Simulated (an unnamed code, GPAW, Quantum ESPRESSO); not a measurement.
# Bands by layer and vacuum level of the (001) face of ScSi2 (slab Sc3Si4), part 5 of 7

Aim: the bands that angle-resolved photoemission would see on the (001) face of ScSi2 (slab Sc3Si4), and the vacuum level.

unnamed code, Quantum ESPRESSO 7.5 and GPAW 26.7.0; DFT, PBEsol, plane-wave PAW, default files, scalar-relativistic (the session's first sound run).

So far, work function, upper face (eV): 3.89 in steps 2, 3 and 5.

**7. Quantum ESPRESSO: bands**

Level of this step: DFT, PBEsol, plane waves, ultrasoft GBRV pseudopotentials, scalar-relativistic (Quantum ESPRESSO).

The bands are solved at chosen points on the fixed potential, and their plane-wave coefficients give each state's share by layer.

The input, bands.in:

```
&control
  calculation = 'bands'
  prefix = 'pes'
  outdir = './tmp'
  pseudo_dir = './pp'
  verbosity = 'high'
/
&system
  ibrav = 0
  nat = 7
  ntyp = 2
  ecutwfc = 40.0
  ecutrho = 200.0
  occupations = 'smearing'
  nbnd = 33
  smearing = 'fd'
  degauss = 0.00367
/
&electrons
  conv_thr = 4.2e-08
  mixing_beta = 0.3
  electron_maxstep = 120
  mixing_mode = 'local-TF'
  diago_full_acc = .true.
/
ATOMIC_SPECIES
Sc 44.9559 sc_pbesol_v1.uspp.F.UPF
Si 28.0850 si_pbesol_v1.uspp.F.UPF
CELL_PARAMETERS angstrom
 3.660000000 0.000000000 0.000000000
 -1.830000000 3.169652978 0.000000000
 0.000000000 0.000000000 21.740000000
ATOMIC_POSITIONS crystal
Sc -0.000000000 -0.000000000 0.667801592
Si 0.333333333 0.666666667 0.586938236
Si 0.666666667 0.333333333 0.586938236
Sc 0.000000000 0.000000000 0.500000000
Si 0.333333333 0.666666667 0.413061764
Si 0.666666667 0.333333333 0.413061764
Sc 0.000000000 -0.000000000 0.332198408
K_POINTS crystal
48
 0.33333333 0.33333333 0.00000000 1
 0.31666667 0.31666667 0.00000000 1
 0.30000000 0.30000000 0.00000000 1
 0.28333333 0.28333333 0.00000000 1
 0.26666667 0.26666667 0.00000000 1
 0.25000000 0.25000000 0.00000000 1
 ! [... 40 more points ...]
 0.36666667 0.26666667 0.00000000 1
 0.35000000 0.30000000 0.00000000 1
```

Command:

```
> OMP_NUM_THREADS=1 mpirun -n 4 pw.x -nk 4 -in bands.in > bands.out
```

Log:

```text
[banner, memory and clock lines left out]
Program PWSCF v.7.5 starts

          URL

     Atomic positions and unit cell read from directory:
     ./tmp/pes.save/

     Message from routine setup:
     using ibrav=0 with symmetry is DISCOURAGED, use correct ibrav instead

     G-vector sticks info

     bravais-lattice index     =            0
     lattice parameter (alat)  =       6.9164  a.u.
     unit-cell volume          =    1701.9584 (a.u.)^3
     number of atoms/cell      =            7
     number of atomic types    =            2
     number of electrons       =        49.00
     number of Kohn-Sham states=           33
     kinetic-energy cutoff     =      40.0000  Ry
     charge density cutoff     =     200.0000  Ry
     Exchange-correlation= SLA  PW   PSX  PSC
                           (   1   4  10   8   0   0   0)

     celldm(1)=   6.916398  celldm(2)=   0.000000  celldm(3)=   0.000000
     celldm(4)=   0.000000  celldm(5)=   0.000000  celldm(6)=   0.000000

     crystal axes: (cart. coord. in units of alat)
               a(1) = (   1.000000   0.000000   0.000000 )
               a(2) = (  -0.500000   0.866025   0.000000 )
               a(3) = (   0.000000   0.000000   5.939891 )

     reciprocal axes: (cart. coord. in units 2 pi/alat)
               b(1) = (  1.000000  0.577350 -0.000000 )
               b(2) = (  0.000000  1.154701  0.000000 )
               b(3) = (  0.000000 -0.000000  0.168353 )

     PseudoPot. # 1 for Sc read from file:
     ./pp/sc_pbesol_v1.uspp.F.UPF
     Pseudo is Ultrasoft + core correction, Zval = 11.0
     Generated by new atomic code, or converted to UPF format
     Using radial grid of  849 points,  6 beta functions with:
                l(1) =   0
                l(2) =   0
                l(3) =   1
                l(4) =   1
                l(5) =   2
                l(6) =   2
     Q(r) pseudized with  6 coefficients,  rinner =    1.200   1.200   1.200
                                                       1.200   1.200

     PseudoPot. # 2 for Si read from file:
     ./pp/si_pbesol_v1.uspp.F.UPF
     Pseudo is Ultrasoft + core correction, Zval =  4.0
     Generated by new atomic code, or converted to UPF format
     Using radial grid of  899 points,  6 beta functions with:
                l(1) =   0
                l(2) =   0
                l(3) =   1
                l(4) =   1
                l(5) =   2
                l(6) =   2
     Q(r) pseudized with  8 coefficients,  rinner =    0.900   0.900   0.900
                                                       0.900   0.900

     atomic species   valence    mass     pseudopotential
     Sc               11.00    44.95590     Sc( 1.00)
     Si                4.00    28.08500     Si( 1.00)

     24 Sym. Ops., with inversion, found

                                    s                        frac. trans.

      isym =  1     identity

 cryst.   s( 1) = (     1          0          0      )
                  (     0          1          0      )
                  (     0          0          1      )

 cart.    s( 1) = (  1.0000000 -0.0000000  0.0000000 )
                  (  0.0000000  1.0000000  0.0000000 )
                  (  0.0000000  0.0000000  1.0000000 )

      isym =  2     180 deg rotation - cart. axis [0,0,1]

 cryst.   s( 2) = (    -1          0          0      )
                  (     0         -1          0      )
                  (     0          0          1      )

 cart.    s( 2) = ( -1.0000000  0.0000000  0.0000000 )
                  (  0.0000000 -1.0000000  0.0000000 )
                  (  0.0000000  0.0000000  1.0000000 )

      isym =  3     180 deg rotation - cart. axis [0,1,0]

 cryst.   s( 3) = (    -1          0          0      )
                  (     1          1          0      )
                  (     0          0         -1      )

 cart.    s( 3) = ( -1.0000000 -0.0000000  0.0000000 )
                  (  0.0000000  1.0000000  0.0000000 )
                  (  0.0000000  0.0000000 -1.0000000 )

      isym =  4     180 deg rotation - cart. axis [1,0,0]

 cryst.   s( 4) = (     1          0          0      )
                  (    -1         -1          0      )
                  (     0          0         -1      )

 cart.    s( 4) = (  1.0000000  0.0000000  0.0000000 )
                  (  0.0000000 -1.0000000  0.0000000 )
                  (  0.0000000  0.0000000 -1.0000000 )

      isym =  5      60 deg rotation - cryst. axis [0,0,1]

 cryst.   s( 5) = (     1          1          0      )
[...]
cart.    s( 5) = (  0.5000000 -0.8660254  0.0000000 )
[...]
isym =  6      60 deg rotation - cryst. axis [0,0,-1]

 cryst.   s( 6) = (     0         -1          0      )
[...]
cart.    s( 6) = (  0.5000000  0.8660254  0.0000000 )
[...]
isym =  7     120 deg rotation - cryst. axis [0,0,1]

 cryst.   s( 7) = (     0          1          0      )
[...]
cart.    s( 7) = ( -0.5000000 -0.8660254  0.0000000 )
[...]
isym =  8     120 deg rotation - cryst. axis [0,0,-1]

 cryst.   s( 8) = (    -1         -1          0      )
[...]
cart.    s( 8) = ( -0.5000000  0.8660254  0.0000000 )
[...]
isym =  9     180 deg rotation - cryst. axis [1,-1,0]

 cryst.   s( 9) = (     0         -1          0      )
[...]
cart.    s( 9) = (  0.5000000 -0.8660254  0.0000000 )
[...]
isym = 10     180 deg rotation - cryst. axis [2,1,0]

 cryst.   s(10) = (     1          1          0      )
[...]
cart.    s(10) = (  0.5000000  0.8660254  0.0000000 )
[...]
isym = 11     180 deg rotation - cryst. axis [0,1,0]

 cryst.   s(11) = (    -1         -1          0      )
[...]
cart.    s(11) = ( -0.5000000 -0.8660254  0.0000000 )
[...]
isym = 12     180 deg rotation - cryst. axis [1,1,0]

 cryst.   s(12) = (     0          1          0      )
[...]
cart.    s(12) = ( -0.5000000  0.8660254  0.0000000 )
[...]
isym = 13     inversion

 cryst.   s(13) = (    -1          0          0      )
[...]
cart.    s(13) = ( -1.0000000  0.0000000  0.0000000 )
[...]
isym = 14     inv. 180 deg rotation - cart. axis [0,0,1]

 cryst.   s(14) = (     1          0          0      )
[...]
cart.    s(14) = (  1.0000000 -0.0000000  0.0000000 )
[...]
isym = 15     inv. 180 deg rotation - cart. axis [0,1,0]

 cryst.   s(15) = (     1          0          0      )
[...]
k(    3) = (   0.3000000   0.5196152   0.0000000), wk =   0.0416667
        k(    4) = (   0.2833333   0.4907477   0.0000000), wk =   0.0416667
        k(    5) = (   0.2666667   0.4618802   0.0000000), wk =   0.0416667
        k(    6) = (   0.2500000   0.4330127   0.0000000), wk =   0.0416667
        k(    7) = (   0.2333333   0.4041452   0.0000000), wk =   0.0416667
        k(    8) = (   0.2166667   0.3752777   0.0000000), wk =   0.0416667
        k(    9) = (   0.2000000   0.3464102   0.0000000), wk =   0.0416667
        k(   10) = (   0.1833333   0.3175426   0.0000000), wk =   0.0416667
        k(   11) = (   0.1666667   0.2886751   0.0000000), wk =   0.0416667
        k(   12) = (   0.1500000   0.2598076   0.0000000), wk =   0.0416667
        k(   13) = (   0.1333333   0.2309401   0.0000000), wk =   0.0416667
        k(   14) = (   0.1166667   0.2020726   0.0000000), wk =   0.0416667
        k(   15) = (   0.1000000   0.1732051   0.0000000), wk =   0.0416667
        k(   16) = (   0.0833333   0.1443376   0.0000000), wk =   0.0416667
[...]
cryst. coord.
[...]
k(   41) = (   0.4666667   0.0666667   0.0000000), wk =   0.0416667
        k(   42) = (   0.4500000   0.1000000   0.0000000), wk =   0.0416667
        k(   43) = (   0.4333333   0.1333333   0.0000000), wk =   0.0416667
        k(   44) = (   0.4166667   0.1666667   0.0000000), wk =   0.0416667
        k(   45) = (   0.4000000   0.2000000   0.0000000), wk =   0.0416667
        k(   46) = (   0.3833333   0.2333333   0.0000000), wk =   0.0416667
        k(   47) = (   0.3666667   0.2666667   0.0000000), wk =   0.0416667
        k(   48) = (   0.3500000   0.3000000   0.0000000), wk =   0.0416667

     Dense  grid:    81317 G-vectors     FFT dimensions: (  32,  32, 192)

     Smooth grid:    58017 G-vectors     FFT dimensions: (  27,  27, 180)

     Check: negative core charge=   -0.000002

     The potential is recalculated from file :
     ./tmp/pes.save/charge-density

     negative rho (up, down):  7.670E-04 0.000E+00
     Starting wfcs are   55 randomized atomic wfcs

     Band Structure Calculation
     Davidson diagonalization with overlap

     Computing kpt #:     1  of    12 on this pool
     c_bands:  1 eigenvalues not converged

     Computing kpt #:     2  of    12 on this pool

     Computing kpt #:     3  of    12 on this pool

     Computing kpt #:     4  of    12 on this pool

     Computing kpt #:     5  of    12 on this pool

     Computing kpt #:     6  of    12 on this pool

     Computing kpt #:     7  of    12 on this pool

     Computing kpt #:     8  of    12 on this pool

     Computing kpt #:     9  of    12 on this pool

     Computing kpt #:    10  of    12 on this pool

     Computing kpt #:    11  of    12 on this pool
     c_bands:  1 eigenvalues not converged

     Computing kpt #:    12  of    12 on this pool
     c_bands:  1 eigenvalues not converged

     ethr =  8.57E-11,  avg # of iterations = 80.0

     End of band structure calculation

          k = 0.3333 0.5774 0.0000 (  7227 PWs)   bands (ev):

   -46.3072 -46.3072 -45.8164 -25.1659 -25.1635 -25.0587 -25.0587 -25.0586
   -25.0586 -24.6516 -24.6516 -24.6435  -6.5069  -6.5069  -6.4281  -6.4281
    -3.8408  -3.3101  -0.0587  -0.0587   0.7559   0.7559   3.4676   3.4676
     3.7397   3.7397   4.6025   4.8999   4.9821   5.3301   5.3301   5.7706
     6.2257

          k = 0.3167 0.5485 0.0000 (  7275 PWs)   bands (ev):

   -46.3073 -46.3073 -45.8164 -25.1661 -25.1636 -25.0643 -25.0641 -25.0526
   -25.0525 -24.6579 -24.6447 -24.6436  -6.7373  -6.6579  -6.2893  -6.2001
    -3.8025  -3.2846  -0.1929   0.0629   0.6079   0.9039   3.4288   3.4587
     3.7088   3.7569   4.5735   4.9377   4.9745   5.3514   5.3587   5.7851
     6.1637

          k = 0.3000 0.5196 0.0000 (  7283 PWs)   bands (ev):

   -46.3074 -46.3074 -45.8166 -25.1664 -25.1639 -25.0685 -25.0684 -25.0464
   -25.0463 -24.6628 -24.6440 -24.6376  -7.0021  -6.9058  -6.0516  -5.9514
    -3.6988  -3.2137  -0.3621   0.1975   0.4511   1.0626   3.3704   3.3954
     3.6434   3.7829   4.4696   4.9387   5.0679   5.3862   5.4347   5.8380
     6.1056

          k = 0.2833 0.4907 0.0000 (  7265 PWs)   bands (ev):

   -46.3076 -46.3076 -45.8168 -25.1670 -25.1645 -25.0713 -25.0712 -25.0401
   -25.0400 -24.6660 -24.6447 -24.6304  -7.2859  -7.1631  -5.7941  -5.6823
    -3.5453  -3.1054  -0.5600   0.2883   0.3453   1.2308   3.2354   3.3681
     3.5517   3.8174   4.3188   4.8568   5.2624   5.4319   5.4865   5.9403
     6.0391

          k = 0.2667 0.4619 0.0000 (  7299 PWs)   bands (ev):

[...]
5.9398

          k = 0.2500 0.4330 0.0000 (  7311 PWs)   bands (ev):

[...]
5.8225

          k = 0.2333 0.4041 0.0000 (  7301 PWs)   bands (ev):

[...]
5.6943

          k = 0.2167 0.3753 0.0000 (  7299 PWs)   bands (ev):

[...]
5.6603

          k = 0.2000 0.3464 0.0000 (  7275 PWs)   bands (ev):

[...]
5.7127

          k = 0.1833 0.3175 0.0000 (  7287 PWs)   bands (ev):

[...]
5.7580

          k = 0.1667 0.2887 0.0000 (  7287 PWs)   bands (ev):

[...]
5.7718

          k = 0.1500 0.2598 0.0000 (  7271 PWs)   bands (ev):

[...]
5.6839

          k = 0.1333 0.2309 0.0000 (  7255 PWs)   bands (ev):

[...]
5.4989

          k = 0.1167 0.2021 0.0000 (  7243 PWs)   bands (ev):

[...]
5.3405

          k = 0.1000 0.1732 0.0000 (  7217 PWs)   bands (ev):

[...]
5.2039

          k = 0.0833 0.1443 0.0000 (  7201 PWs)   bands (ev):

[...]
5.1255

[...]
k = 0.4667 0.3464 0.0000 (  7279 PWs)   bands (ev):

[...]
5.8554

          k = 0.4500 0.3753 0.0000 (  7281 PWs)   bands (ev):

[...]
5.8890

          k = 0.4333 0.4041 0.0000 (  7283 PWs)   bands (ev):

[...]
5.9348

          k = 0.4167 0.4330 0.0000 (  7283 PWs)   bands (ev):

[...]
5.9910

          k = 0.4000 0.4619 0.0000 (  7293 PWs)   bands (ev):

[...]
6.0552

          k = 0.3833 0.4907 0.0000 (  7279 PWs)   bands (ev):

[...]
5.9401

          k = 0.3667 0.5196 0.0000 (  7287 PWs)   bands (ev):

   -46.3074 -46.3074 -45.8165 -25.1663 -25.1638 -25.0702 -25.0701 -25.0452
   -25.0452 -24.6647 -24.6439 -24.6363  -6.8812  -6.8209  -6.2086  -6.0600
    -3.6637  -3.1937  -0.2642   0.0937   0.4956   1.0090   3.1870   3.5550
     3.7062   3.7300   4.5604   4.9535   5.0449   5.3362   5.4434   5.8398
     5.9146

          k = 0.3500 0.5485 0.0000 (  7267 PWs)   bands (ev):

   -46.3073 -46.3072 -45.8164 -25.1660 -25.1636 -25.0647 -25.0645 -25.0523
   -25.0522 -24.6583 -24.6443 -24.6436  -6.7043  -6.6351  -6.3273  -6.2260
    -3.7976  -3.2819  -0.1677   0.0368   0.6195   0.8911   3.3743   3.5102
     3.7310   3.7361   4.5878   4.9348   4.9769   5.3244   5.3771   5.7857
     6.1106

     XML data file, pseudopotentials, collected wavefunctions

```

A(k,E), total over k along the path and E. Zero: Fermi level.

Values in eV⁻¹, 12 rows by 16 columns, each cell a mean:
```
2.8 1.8 1.1 2.7 4.0 2.7 3.2 2.8 3.6 4.9 4.4 2.6 2.2 2.4 2.5 2.8
3.7 2.9 3.1 2.1 1.5 3.8 4.0 4.3 3.7 3.2 1.6 2.1 2.5 2.6 3.4 3.7
1.3 2.6 2.8 4.0 5.4 4.5 4.4 4.1 3.6 1.9 2.3 1.7 1.2 1.3 1.0 1.2
0.1 0.2 1.8 2.5 1.7 2.1 2.6 2.5 2.6 2.6 0.6 0.3 0.3 0.4 0.7 0.1
0.4 1.2 1.1 1.0 1.2 1.2 1.2 1.2 1.3 1.7 2.7 1.5 0.9 1.8 1.0 0.3
2.2 1.4 0.6 0.1 0.1 0.3 1.7 0.7 0.2 0.2 0.8 2.0 1.8 0.7 1.1 2.2
2.2 1.3 0.8 0.1 0.4 2.7 3.3 3.5 1.7 0.3 0.4 1.4 2.4 2.6 2.5 2.3
0.2 1.1 0.7 1.4 2.5 1.8 0.2 1.0 1.8 3.1 2.8 1.7 1.5 1.0 0.4 0.1
0.1 0.1 1.1 2.3 2.3 1.5 1.2 1.2 2.3 0.6 1.5 2.1 2.1 1.4 0.1 0.1
0.1 0.5 2.0 1.6 1.7 0.2 0.1 0.1 0.6 2.1 0.5 0.1 0.1 1.1 1.1 0.1
1.4 1.8 0.4 1.5 0.6 1.1 1.1 1.1 1.0 1.3 0.4 0.0 0.0 0.1 1.3 1.4
1.0 0.2 1.1 0.6 0.1 0.1 0.1 0.1 0.1 0.2 1.3 0.0 0.0 0.0 0.1 1.0
```
Columns: k along the path (Å⁻¹) from 0 to 2.71; rows upwards: E (eV) from -7.7 to 1.61.

Peaks of A(k,E) at the labelled points: for each region the eleven nearest the zero at most, each over 6 % of that point's highest, and the highest may be left out; weight and spread sum the levels within three half widths or 0.3 eV, so near peaks share levels. Peaks of the spectral function, the first 40 of 81 rows:

```csv
point,weight on,E (eV),A (1/eV),weight near the peak,rms spread of levels (eV)
K,total,-7.16,4.056,1,0
K,total,-6.64,4.069,1,0
K,total,-3.38,8.031,2,0
K,total,-2.56,7.944,2,0
K,total,0.14,8.653,4,0.136
K,total,0.42,8.638,4,0.136
K,total,1.28,4.656,2,0.149
K,total,1.62,6.945,2,0.041
K,top,-7.16,1.48,0.364,0
K,top,-6.64,1.632,0.402,0
K,top,-3.38,1.96,0.486,0
K,top,-2.56,2.364,0.596,0
K,top,0.14,3.913,1.853,0.136
K,top,0.42,4.073,1.853,0.136
K,top,1.28,1.593,0.625,0.148
K,top,1.64,2.728,0.769,0.04
K,middle,-7.16,1.096,0.272,0
K,middle,-6.64,0.804,0.195,0
K,middle,-3.38,4.111,1.027,0
K,middle,-2.56,3.216,0.809,0
K,middle,0.14,0.827,0.293,0.129
K,middle,0.42,0.491,0.293,0.129
K,middle,1.28,1.469,0.75,0.147
K,middle,1.58,2,0.461,0.021
Γ,total,-6.72,4.002,1,0
Γ,total,-5.12,4.009,1,0
Γ,total,-3.38,8.237,2,0
Γ,total,-2.96,8.307,2,0
Γ,total,-2.14,4.145,1,0
Γ,total,-1.04,8.218,2,0
Γ,total,-0.48,5.348,3,0.102
Γ,total,-0.28,9.1,4,0.159
Γ,total,-0.04,5.245,3,0.11
Γ,total,0.5,10.34,3,0.039
Γ,total,1.5,10.45,3,0.034
Γ,top,-6.72,1.043,0.26,0
Γ,top,-5.12,1.413,0.352,0
Γ,top,-3.38,2.923,0.705,0
Γ,top,-2.96,3.424,0.83,0
Γ,top,-2.14,1.447,0.348,0
```

Levels are drawn here with a half width of 0.08 eV, so heights of A(k,E) don't compare between steps with other widths.

(Part 5 of 7 ends here.)

[Logs are printed without paths, hosts, clocks, repeated set-up lines and the standing remarks that a program may print on its own settings, such as how far it seeks lower states.]

[Hosts, paths, dates, database ids (printed as entryN), source tags and the programs' standing remarks are cut or masked in the printed files.]

[Maps of the electrostatic potential energy from the unnamed code leave out the sawtooth potential of an applied field or a dipole correction, so their vacuum need not be flat; work functions include it.]
